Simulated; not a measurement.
# SrCl2: what the settings do to the optical spectrum

Settings are changed, step by step, from a base run on SrCl2.

Method: DFT, PBE, plane-wave PAW, default files, scalar-relativistic, independent-particle optical response without local fields.

**1. The starting structure**

The structure is cubic, space group Fm-3m (No. 225). The conventional cell has a = 6.977 Å, b = 6.977 Å, c = 6.977 Å, α = 90.00°, β = 90.00°, γ = 90.00°. Sr has 8 Cl at 3.02 Å nearest. Cl has 4 Sr at 3.02 Å nearest. Farther neighbours and most contacts between anions are not listed.

**2. Spectrum**

With the density converged, the vertical transitions are summed over the zone.

File input.yaml:

```yaml
crystal:
  lattice:
    - [0.0, 3.48835, 3.48835]
    - [3.48835, 0.0, 3.48835]
    - [3.48835, 3.48835, 0.0]
  atoms:
    - { symbol: Sr, position: [0.0, 0.0, 0.0] }
    - { symbol: Cl, position: [0.75, 0.75, 0.75] }
    - { symbol: Cl, position: [0.25, 0.25, 0.25] }
kpoints:
  mp_grid: { grid: [6, 6, 6] }
scf:
  occupations: { method: fixed }
hamiltonian:
  xc: pbe
  pseudopotentials: { kind: paw }
output:
  optics:
    e_range: [0, 22]
    de: 0.05
    sigma: 0.15
    nscf_kmesh: { grid: [8, 8, 8] }
    bands: { spectra_wanted_up_to: 22 }
```

Command:

```sh
dft run input.yaml --threads 4 --pin off --max-ram 8192MiB --backend cpu --events-out ev --progress --plain --runs-dir out
```

Numbers of over 12 decimals in the logs are rounded to 6 here.

Log:

```text
[...]
Crystal: 3 atoms, lattice volume = 84.897 Å³
Basis set: ecut = 420 eV, 1639 PW (Γ)
Bands: 16, of which v1, the nominal top of the filled ones, is band 12 counted from 1 (11 counted from 0)
[...]
Space group: Fm-3m (ITA 225), of the structure as read, at distance tolerance 4.4e-5 Å
k-points: 16 of 216
[...]
preconditioner: auto → none  [insulator: Δε(μ)=5.343 eV  Ē_g=14.081 eV  n_scr=14 (ndim 8)  ℏωp=18.9 eV  f_vac=0.093  ε∞_Penn≈2.8]
[...]
SCF 1 converged in 9 iterations: F = -5710.724833 eV  dr2 = 3.68e-12
[...]
SCF converged after 9 iterations
Free energy (F): -5710.724833 eV
[...]
Fermi energy:    3.098774 eV
[...]
(head of the table of spectra)
# eps_inf(xx yy zz) = 3.214327 3.214327 3.214327
# eps_inf_bands = all
# eps_inf_summed_bands(xx yy zz) = 3.206145 3.206145 3.206145
# eps_inf_completed(xx yy zz) = 3.214327 3.214327 3.214327
# k_sum = mesh_cells
# eps2_relative_error = 0.0043
# eps_inf_relative_error = 0.0039
# f_sum_n_eff(xx yy zz) = 20.260231 20.260231 20.260231 of n_electrons = 24.000000
# f_sum_n_eff_momentum_only(xx yy zz) = 25.935296 25.935296 25.935296
# n_bands = 56
# n_bands_set_by = photon_energy
# valid_up_to_ev = 31.341726
# evaluated_top_ev = 67.750000
# all_electron_strengths = true
# band_completion = completed
# lanczos_steps = 5
# wanted_up_to_ev = 22.000000
# change_inside_cells = 0.0000 (estimated)
```

It took 2.6 s on 4 threads of AMD EPYC 9R45, shared host; peak memory 0.79 GiB; 9.3 s of CPU time.

Numbers from this step:

```
electronic dielectric constant ε∞, mean over x, y and z (by symmetry where fewer were run) : 3.214
absorption onset, first axis (α over 10⁴ cm⁻¹, or the direct gap if that lies higher)      : 5.657 eV
main peak of Im epsilon, first axis                                                        : 7.604 eV
centre of weight of the strongest loss peak in the window                                  : 17.18 eV
least direct gap on the mesh                                                               : 5.508 eV
bands summed                                                                               : 56
spectra valid up to                                                                        : 31.34 eV
program's estimate of the k-sum error in Im epsilon                                        : 0.43 %
electrons in the f-sum                                                                     : 20.26
```

The Im ε, any direction has structure finer than the step of the table below, so its rows give means over 0.5 eV, whole bins alone (the curve runs from 0 to 22 eV). Peaks (eV: height): 7.60: 8.86, 9.55: 4.94, 21.25: 2.26.

Im ε, any direction against photon energy; means over each step:

```tsv
photon energy (eV)	Im ε, any direction
5.0	0
5.5	0.0347
6.0	0.503
6.5	1.60
7.0	3.00
7.5	7.67
8.0	6.45
8.5	4.69
9.0	3.09
9.5	4.42
10.0	3.02
10.5	1.74
11.0	1.86
11.5	2.55
12.0	2.32
12.5	2.57
13.0	2.22
13.5	1.72
14.0	1.89
14.5	1.86
15.0	1.83
15.5	1.32
16.0	1.08
16.5	0.711
17.0	0.591
17.5	0.664
18.0	0.491
18.5	0.410
19.0	0.436
19.5	0.410
20.0	0.413
20.5	0.416
21.0	1.38
21.5	1.78
```

**3. Sum at the mesh points, 8×8×8**

How good is the plain sum over mesh points?

Edit input.yaml of step 2 so:

```diff
@@ -22,2 +22,3 @@
     nscf_kmesh: { grid: [8, 8, 8] }
+    kdotp_interpolation: "off"
     bands: { spectra_wanted_up_to: 22 }
```

Log:

```text
[...]
Crystal: 3 atoms, lattice volume = 84.897 Å³
Basis set: ecut = 420 eV, 1639 PW (Γ)
Bands: 16, of which v1, the nominal top of the filled ones, is band 12 counted from 1 (11 counted from 0)
[...]
k-points: 16 of 216
[...]
SCF 1 converged in 9 iterations: F = -5710.724833 eV  dr2 = 3.68e-12
[...]
SCF converged after 9 iterations
Free energy (F): -5710.724833 eV
[...]
Fermi energy:    3.098774 eV
[...]
(head of the table of spectra)
# eps_inf(xx yy zz) = 3.214731 3.214731 3.214731
# eps_inf_bands = all
# eps_inf_summed_bands(xx yy zz) = 3.206549 3.206549 3.206549
# eps_inf_completed(xx yy zz) = 3.214731 3.214731 3.214731
# k_sum = mesh_points (output.optics.kdotp_interpolation: off)
# eps_inf_relative_error = 0.0037
# f_sum_n_eff(xx yy zz) = 20.263046 20.263046 20.263046 of n_electrons = 24.000000
# f_sum_n_eff_momentum_only(xx yy zz) = 25.939909 25.939909 25.939909
# n_bands = 56
# n_bands_set_by = photon_energy
# valid_up_to_ev = 31.341726
# evaluated_top_ev = 67.500000
# all_electron_strengths = true
# band_completion = completed
# lanczos_steps = 5
# wanted_up_to_ev = 22.000000
```

Wall time 1.5 s (4 threads); peak memory 0.45 GiB.

Numbers from this step:

```
electronic dielectric constant ε∞, mean over x, y and z (by symmetry where fewer were run) : 3.215
centre of weight of the strongest loss peak in the window                                  : 17.16 eV
```

The sum runs over mesh points 0.19 Å⁻¹ apart with no interpolation, so peaks are partly noise of the mesh and static values carry its error.

The Im ε has structure finer than the step of the table below, so its rows give means over 0.5 eV, whole bins alone (the curve runs from 0 to 22 eV). Peaks (eV: height): base run 7.60: 8.86, 9.55: 4.94, 21.25: 2.26; sum at the mesh points, 8×8×8 7.60: 9.20, 9.60: 4.79, 11.70: 3.00, 13.90: 2.41.

The runs together. Im ε against photon energy; means over each step:

```tsv
photon energy (eV)	base run	sum at the mesh points, 8×8×8
5.0	0	0
5.5	0.0347	0.0427
6.0	0.503	0.567
6.5	1.60	1.54
7.0	3.00	3.06
7.5	7.67	7.60
8.0	6.45	6.49
8.5	4.69	4.67
9.0	3.09	3.06
9.5	4.42	4.46
10.0	3.02	3.01
10.5	1.74	1.70
11.0	1.86	1.94
11.5	2.55	2.47
12.0	2.32	2.43
12.5	2.57	2.32
13.0	2.22	2.47
13.5	1.72	1.54
14.0	1.89	2.03
14.5	1.86	1.90
15.0	1.83	1.75
15.5	1.32	1.34
16.0	1.08	1.06
16.5	0.711	0.707
17.0	0.591	0.638
17.5	0.664	0.637
18.0	0.491	0.489
18.5	0.410	0.410
19.0	0.436	0.432
19.5	0.410	0.413
20.0	0.413	0.412
20.5	0.416	0.420
21.0	1.38	1.37
21.5	1.78	1.79
```

ε∞ stays at 3.21, the least direct gap stays at 5.51 eV and the centre of weight of the strongest loss peak stays at 17.2 eV, in 58 % of the base run's time.

**4. Norm-conserving files**

Against step 2, at the same geometry, the potentials and the cutoff change.

Another family of potentials for the same physics.

This step: DFT, PBE, plane waves, norm-conserving files, scalar-relativistic, independent-particle optical response without local fields.

Edit input.yaml of step 3 so:

```diff
@@ -15,3 +15,3 @@
   xc: pbe
-  pseudopotentials: { kind: paw }
+  pseudopotentials: { kind: nc }
 output:
@@ -22,3 +22,2 @@
     nscf_kmesh: { grid: [8, 8, 8] }
-    kdotp_interpolation: "off"
     bands: { spectra_wanted_up_to: 22 }
```

The cutoff isn't typed and follows the default for these files.

Log:

```text
[...]
Crystal: 3 atoms, lattice volume = 84.897 Å³
Basis set: ecut = 925.187132 eV, 5521 PW (Γ)
Bands: 16, of which v1, the nominal top of the filled ones, is band 12 counted from 1 (11 counted from 0)
[...]
k-points: 16 of 216
[...]
SCF 1 converged in 7 iterations: F = -1831.513382 eV  dr2 = 1.01e-8
[...]
SCF converged after 7 iterations
Free energy (F): -1831.513382 eV
[...]
Fermi energy:    3.144556 eV
[...]
(head of the table of spectra)
# eps_inf(xx yy zz) = 3.224306 3.224306 3.224306
# eps_inf_bands = all
# eps_inf_summed_bands(xx yy zz) = 3.218111 3.218111 3.218111
# eps_inf_completed(xx yy zz) = 3.224306 3.224306 3.224306
# k_sum = mesh_cells
# eps2_relative_error = 0.0044
# eps_inf_relative_error = 0.0040
# f_sum_n_eff(xx yy zz) = 20.565842 20.565842 20.565842 of n_electrons = 24.000000
# f_sum_n_eff_momentum_only(xx yy zz) = 24.818281 24.818281 24.818281
# n_bands = 57
# n_bands_set_by = photon_energy
# valid_up_to_ev = 31.357919
# evaluated_top_ev = 68.350000
# band_completion = completed
# lanczos_steps = 6
# wanted_up_to_ev = 22.000000
# change_inside_cells = 0.0000 (estimated)
```

Elapsed: 4.3 s, on 4 threads; peak memory 1.1 GiB.

This step gave:

- electronic dielectric constant ε∞, mean over x, y and z (by symmetry where fewer were run): 3.224
- main peak of Im epsilon, first axis: 7.607 eV
- centre of weight of the strongest loss peak in the window: 17.20 eV
- least direct gap on the mesh: 5.512 eV
- bands summed: 57
- spectra valid up to: 31.36 eV
- program's estimate of the k-sum error in Im epsilon: 0.44 %
- electrons in the f-sum: 20.57

The Im ε has structure finer than the step of the table below, so its rows give means over 1 eV, whole bins alone (the curve runs from 0 to 22 eV). Peaks (eV: height): base run 7.6: 8.86, 9.6: 4.94, 21.2: 2.26; norm-conserving files 7.6: 8.85, 9.6: 4.95, 12.6: 2.69, 21.2: 2.30.

The runs together. The Im ε by photon energy; means over each step:

```tsv
photon energy (eV)	base run	norm-conserving files
5	2.8e-4	2.8e-4
6	0.598	0.591
7	3.66	3.63
8	6.75	6.76
9	3.54	3.55
10	3.16	3.18
11	1.95	1.95
12	2.45	2.47
13	2.21	2.24
14	1.81	1.83
15	1.70	1.73
16	1.10	1.12
17	0.618	0.633
18	0.502	0.517
19	0.422	0.433
20	0.401	0.412
21	1.30	1.31
```

ε∞ goes from 3.21 to 3.22, the least direct gap stays at 5.51 eV, the onset stays at 5.66 eV and the main peak hardly moves (7.604 to 7.607 eV), at 1.7 times the base run's time.

**5. All-electron LAPW**

An all-electron basis checks the pseudopotential approximation; it sums at mesh points, without interpolation.

This step: DFT, PBE, all-electron LAPW, scalar-relativistic, independent-particle optical response without local fields.

Edit input.yaml of step 4 so:

```diff
@@ -15,3 +15,3 @@
   xc: pbe
-  pseudopotentials: { kind: nc }
+  pseudopotentials: { kind: all_electron, lapw: {} }
 output:
```

Log:

```text
[...]
Crystal: 3 atoms, lattice volume = 84.897 Å³
Basis set: ecut = 181.762457 eV, 459 PW (Γ), exchange–correlation at level 2
Bands: 34, of which v1, the nominal top of the filled ones, is band 28 counted from 1 (27 counted from 0)
[...]
k-points: 16 of 216
[...]
SCF 1 converged in 9 iterations: F = -111642.679232 eV  dr2 = 1.12e-13
[...]
SCF converged after 9 iterations
Free energy (F): -111642.679232 eV
[...]
Fermi energy:    4.013717 eV
[...]
(head of the table of spectra)
# eps_inf(xx yy zz) = 3.208030 3.208030 3.208030
# eps_inf_bands = summed_not_served
# eps_inf_summed_bands(xx yy zz) = 3.208030 3.208030 3.208030
# eps_inf_relative_error = 0.0035
# f_sum_n_eff(xx yy zz) = 22.886174 22.886174 22.886174 of n_electrons = 56.000000
# n_bands = 77
# n_bands_set_by = photon_energy
# valid_up_to_ev = 34.098219
# evaluated_top_ev = 285.200000
```

The job ended after 3 s (4 threads; peak memory 0.49 GiB).

Numbers from this step:

| Quantity | Value |
| --- | --- |
| electronic dielectric constant ε∞, mean over x, y and z (by symmetry where fewer were run) | 3.208 |
| centre of weight of the strongest loss peak in the window | 17.17 eV |
| least direct gap on the mesh | 5.509 eV |
| bands summed | 77 |
| spectra valid up to | 34.10 eV |
| electrons in the f-sum | 22.89 |

The sum runs over mesh points 0.19 Å⁻¹ apart with no interpolation, so peaks are partly noise of the mesh and static values carry its error.

The Im ε has structure finer than the step of the table below, so its rows give means over 0.5 eV, whole bins alone (the curve runs from 0 to 22 eV). Peaks (eV: height): base run 7.60: 8.86, 9.55: 4.94, 21.25: 2.26; all-electron LAPW 7.60: 9.20, 9.60: 4.79, 11.70: 3.00, 13.90: 2.41.

The runs together. Im ε against photon energy; means over each step:

```tsv
photon energy (eV)	base run	all-electron LAPW
5.0	0	0
5.5	0.0347	0.0427
6.0	0.503	0.566
6.5	1.60	1.54
7.0	3.00	3.05
7.5	7.67	7.59
8.0	6.45	6.49
8.5	4.69	4.67
9.0	3.09	3.06
9.5	4.42	4.46
10.0	3.02	3.01
10.5	1.74	1.70
11.0	1.86	1.94
11.5	2.55	2.47
12.0	2.32	2.43
12.5	2.57	2.32
13.0	2.22	2.47
13.5	1.72	1.54
14.0	1.89	2.03
14.5	1.86	1.90
15.0	1.83	1.75
15.5	1.32	1.35
16.0	1.08	1.06
16.5	0.711	0.708
17.0	0.591	0.638
17.5	0.664	0.636
18.0	0.491	0.488
18.5	0.410	0.410
19.0	0.436	0.432
19.5	0.410	0.413
20.0	0.413	0.413
20.5	0.416	0.421
21.0	1.38	1.37
21.5	1.78	1.79
```

ε∞ stays at 3.21, the least direct gap stays at 5.51 eV and the centre of weight of the strongest loss peak stays at 17.2 eV, at about the same cost. This run lacks the estimate for the higher bands; the summed bands alone gave 3.21 in the other. Part of this change is the error of a sum at mesh points without interpolation, not the method.

**6. Cost and result**

Times are for 4 threads of AMD EPYC 9R45, shared host. Results by setting:

```tsv
no.	run	electronic dielectric constant ε∞, mean over x, y and z (by symmetry where fewer were run)	centre of weight of the strongest loss peak in the window (eV)	least direct gap on the mesh (eV)	time	memory (GiB)
1	spectrum	3.214	17.18	5.508	2.6 s	0.79
2	sum at the mesh points, 8×8×8 (k not converged)	3.215	17.16	5.508	1.5 s	0.45
3	norm-conserving files	3.224	17.20	5.512	4.3 s	1.1
4	all-electron LAPW (k not converged)	3.208	17.17	5.509	3 s	0.49
```

**7. What came out**

| Quantity | Value |
| --- | --- |
| electronic dielectric constant ε∞, mean over x, y and z (by symmetry where fewer were run) (independent particles) | 3.21 |
| absorption onset, first axis (α over 10⁴ cm⁻¹, or the direct gap if that lies higher) | 5.66 eV |
| main peak of Im epsilon, first axis | 7.60 eV |
| centre of weight of the strongest loss peak in the window, first axis | 17.2 eV |

**Reading.** ε∞ changes by under 1 % in “norm-conserving files”, “all-electron LAPW” and “sum at the mesh points, 8×8×8”. The absorption coefficient passes 10⁴ cm⁻¹ at 5.66 eV, in the ultraviolet, so the visible is passed. Excitons and phonon-assisted transitions are missing, and so are local fields; PBE gaps are as a rule too small, which pulls the onset down and ε∞ up. In the base run ε includes the program's bounded estimate of what the bands above those summed add.

[Logs are printed without paths, hosts, clocks, repeated set-up lines and the standing remarks that a program may print on its own settings, such as how far it seeks lower states.]

[Hosts, paths, dates, database ids (printed as entryN), source tags and the programs' standing remarks are cut or masked in the printed files.]
